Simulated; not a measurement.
# Bands by layer and vacuum level of bilayer InSe, part 5 of 5

Wanted: the bands by layer, the work function or ionisation potential, and valence spectra of bilayer InSe.

What experiments report for this system:
- Band energy, 2L, depth of valence band inversion: VBM above the upper valence band at Gamma: 30 meV (micro-ARPES; exfoliated bilayer under graphene; 100 K; Graphene-covered bilayer; inversion depth comparable to its uncertainty). “Indirect to direct gap crossover in two-dimensional InSe revealed by ARPES”, 2019, arxiv:1901.06943.

DFT, PBE, plane-wave PAW, default files, scalar-relativistic (the session's first sound run).

So far, gap on the k-mesh (eV): step 3 (relaxation, PBE) 1.11; step 4 (bands by layer, PBE) 1.11; step 5 (with spin–orbit coupling, PBE spin-orbit) 1.09; step 6 (before relaxation, PBE) 0.0845; step 7 (maps in the surface zone, PBE) 1.11.

### 8. Spin texture

This step: DFT, PBE, plane-wave PAW, default files, with spin-orbit coupling.

Spinor states on a small grid round the zone centre. With an inversion centre and no moments every level is a pair of opposite spins, so no net spin is expected.

input.yaml reads:

```yaml
crystal:
  lattice:
    - [4.0308046819, 0.0, 0.0]
    - [-2.015402341, 3.4907792522, 0.0]
    - [0.0, 0.0, 28.47628]
  atoms:
    - { symbol: Se, position: [0.3333333333, 0.6666666667, 0.7415761159] }
    - { symbol: In, position: [0.6666666667, 0.3333333333, 0.6963131593] }
    - { symbol: In, position: [0.6666666667, 0.3333333333, 0.5981544151] }
    - { symbol: Se, position: [0.3333333333, 0.6666666667, 0.5530055455] }
    - { symbol: Se, position: [0.6666666667, 0.3333333333, 0.4469944545] }
    - { symbol: In, position: [0.3333333333, 0.6666666667, 0.4018455849] }
    - { symbol: In, position: [0.3333333333, 0.6666666667, 0.3036868407] }
    - { symbol: Se, position: [0.6666666667, 0.3333333333, 0.2584238841] }
kpoints:
  mp_grid: { grid: [6, 6, 1] }
  band_path:
    path:
      - [-0.256609, -0.0939254, 0.0]
      - [-0.1924567, -0.1260015, 0.0]
      - [-0.1283045, -0.1580777, 0.0]
      - [-0.0641522, -0.1901538, 0.0]
      - [0.0, -0.2222299, 0.0]
      - [0.0641522, -0.254306, 0.0]
      # [... 73 more points ...]
      - [0.1924567, 0.1260015, 0.0]
      - [0.256609, 0.0939254, 0.0]
    npoints: 1
scf:
  occupations: { method: fermi_dirac, width: 0.02 }
  n_extra_bands: 28
hamiltonian:
  xc: pbe
  pseudopotentials: { kind: paw_fr }
output:
  forces: true
  write_potential: true
  volumetric_format: []
  fatbands: true
magnetization:
  noncollinear: true
  spin_orbit: true
```

On the command line:

```
> dft run input.yaml --threads 4 --pin off --max-ram 14336MiB --backend cpu --events-out ev --progress --plain --runs-dir out
```

Numbers of over 12 decimals in the logs are rounded to 6 here.

What it wrote:

```text
[...]
Crystal: 8 atoms, lattice volume = 400.680 Å³
Basis set: ecut = 420 eV, 7871 PW (Γ), exchange–correlation on 54×54×384 points (8 copies of the dense FFT grid, shifted against one another)
Bands: 144, of which v1, the nominal top of the filled ones, is band 116 counted from 1 (115 counted from 0)
Symmetry: 12 space group operations + 12 with time reversal
[...]
k-points: 7 of 36
Projection manifold: j_resolved (fully-relativistic pseudo-atomic orbitals)
[...]
SCF iter   1: F=—  HF=-44281.073685 eV  |F-HF|=—  |Δ(HF+E_count)|=         —  Δρ=2.28e-2  dr2=3.97e0  dr2_m=0.00e0 (ungated)  ethr=3.10e-3  |M|=0.00e0 ∫|m|=0.00e0 μB  |m|>n=0.0e0 m-floor=0.0e0 τ_xc=0.0e0  β_m=0.30  ⟨swp⟩=7.4  Hψ=2484  notcnv=0  defer=56
[...]
SCF iter  10: F=-44280.152378 eV  HF=-44280.152378 eV  |F-HF|=2.09e-8  |Δ(HF+E_count)|=   1.47e-7  Δρ=2.42e-6  dr2=2.30e-8  dr2_m=0.00e0 (ungated)  ethr=8.62e-11  |M|=0.00e0 ∫|m|=0.00e0 μB  |m|>n=0.0e0 m-floor=0.0e0 τ_xc=0.0e0  ⟨swp⟩=20.7  Hψ=4373  notcnv=0
SCF 1 converged in 10 iterations: F = -44280.152378 eV  dr2 = 2.30e-8
[...]
SCF converged after 10 iterations
Magnetization: |M| = 0.0000 μB,  M = (+0.0000, +0.0000, +0.0000) μB
Absolute magnetization: 0.0000 μB (∫|m|)
  site 0: m = (+0.0000, +0.0000, +0.0000) μB, |m| = 0.0000 μB  (R = 1.10 Å)
  site 1: m = (+0.0000, +0.0000, +0.0000) μB, |m| = 0.0000 μB  (R = 1.10 Å)
  site 2: m = (+0.0000, +0.0000, +0.0000) μB, |m| = 0.0000 μB  (R = 1.10 Å)
  site 3: m = (+0.0000, +0.0000, +0.0000) μB, |m| = 0.0000 μB  (R = 1.10 Å)
  site 4: m = (+0.0000, +0.0000, +0.0000) μB, |m| = 0.0000 μB  (R = 1.10 Å)
  site 5: m = (+0.0000, +0.0000, +0.0000) μB, |m| = 0.0000 μB  (R = 1.10 Å)
  site 6: m = (+0.0000, +0.0000, +0.0000) μB, |m| = 0.0000 μB  (R = 1.10 Å)
  site 7: m = (+0.0000, +0.0000, +0.0000) μB, |m| = 0.0000 μB  (R = 1.10 Å)
Free energy (F): -44280.152378 eV
[...]
Internal energy: -44280.152378 eV  (E = F + TS)
E sigma→0 (E₀):  -44280.152378 eV
Fermi energy:    2.189793 eV
[...]
--- Forces (eV/Å), atoms counted from 1 ---
  atom   1  Se     0.00000000    -0.00000000     0.09549335
  atom   2  In    -0.00000000     0.00000000     0.03706639
  atom   3  In    -0.00000000     0.00000000     0.02432985
  atom   4  Se     0.00000000    -0.00000000     0.00701768
  atom   5  Se    -0.00000000     0.00000000    -0.00701768
  atom   6  In     0.00000000    -0.00000000    -0.02432985
  atom   7  In     0.00000000    -0.00000000    -0.03706639
  atom   8  Se    -0.00000000     0.00000000    -0.09549335
  max |Σ_I F_I| component: 1.39e-17 eV/Å
--- Band table (eV; the first three rows and the last of 7) ---
  k-point 0: bands = [... 112 lower, 1.0931, 1.0931, 1.6297, 1.6297, 2.7204, 2.7204, 3.4125, 3.4125, ... 24 higher]
  k-point 1: bands = [... 112 lower, 1.1958, 1.1958, 1.6182, 1.6182, 3.7539, 3.7539, 4.0038, 4.0038, ... 24 higher]
  k-point 2: bands = [... 112 lower, 0.9257, 0.9257, 1.0276, 1.0276, 3.6514, 3.6514, 3.8010, 3.8010, ... 24 higher]
  k-point 6: bands = [... 112 lower, 0.3319, 0.3319, 0.4236, 0.4236, 3.7223, 3.7223, 4.0219, 4.0219, ... 24 higher]
```

It took 12 min on 4 threads of Arm Neoverse V2, shared host; peak memory 5.7 GiB.

This step gave:

| Quantity | Value |
| --- | --- |
| free energy | -44280.1524 eV |
| Fermi energy | 2.190 eV |
| gap on the k-mesh | 1.091 eV |
| ionisation potential, upper face | 5.666 eV |
| upper vacuum level less the lowest empty level (Kohn–Sham affinity) | 4.575 eV |
| ionisation potential, lower face | 5.666 eV |

The spin that the program lists for each member of a degenerate pair is arbitrary, and the pair's sum vanishes, so no texture is drawn.

### 9. Summary of results

```yaml
ionisation_potential: 5.65 eV
electron_affinity_kohn_sham: 4.58 eV
```

**Reading.** The valence top of bilayer InSe lies 5.65 eV below the vacuum and the lowest empty level 4.58 eV without spin–orbit coupling (5.62 and 4.57 eV with it). The gap on the path is indirect, from a point between K and Γ to Γ; with spin–orbit coupling it is indirect, from a point between Γ and M to Γ, 1.05 eV. At 21.2 eV the valence spectrum has its highest listed peaks within 10.2 eV at 1.0 eV (Se 4p), 1.7 eV (Se 4p), 2.2 eV (Se 4p) and 2.9 eV (Se 4p). At 1486.7 eV the valence spectrum has its highest listed peaks within 13 eV at 1.7 eV (Se 4p) and 2.2 eV (Se 4p), and the deeper In 4d line at 14.0 eV is higher still (without the spin–orbit splitting that a measurement shows). The shell named is the one with most of the intensity, cross sections included, not always the one with most states there. In the main run, from 1486.7 eV towards hard X-rays the Se 4s share grows by 13 points, as its cross section falls more slowly with photon energy than those of the shells it gains on. With spin-orbit coupling on, the ionisation potential moves from 5.65 to 5.62 eV. With the starting cell and positions, the ionisation potential moves from 5.65 to 4.88 eV. No difference from the measured values is worked out, since they weren't matched one to one with these outputs. Where the k-mesh misses a band edge that the path finds, ionisation potential and affinity are moved to the path's edges (steps: bands and soc). Semilocal functionals put filled localised shells such as In 4d too near the top of the filled states. The affinity uses the Kohn–Sham gap, which is too small, so the true affinity is lower and the true ionisation potential usually higher.

[Logs are printed without paths, hosts, clocks, repeated set-up lines and the standing remarks that a program may print on its own settings, such as how far it seeks lower states.]

[Hosts, paths, dates, database ids (printed as entryN), source tags and the programs' standing remarks are cut or masked in the printed files.]

[Maps of the electrostatic potential energy from the program leave out the sawtooth potential of an applied field or a dipole correction, so their vacuum need not be flat; work functions include it.]
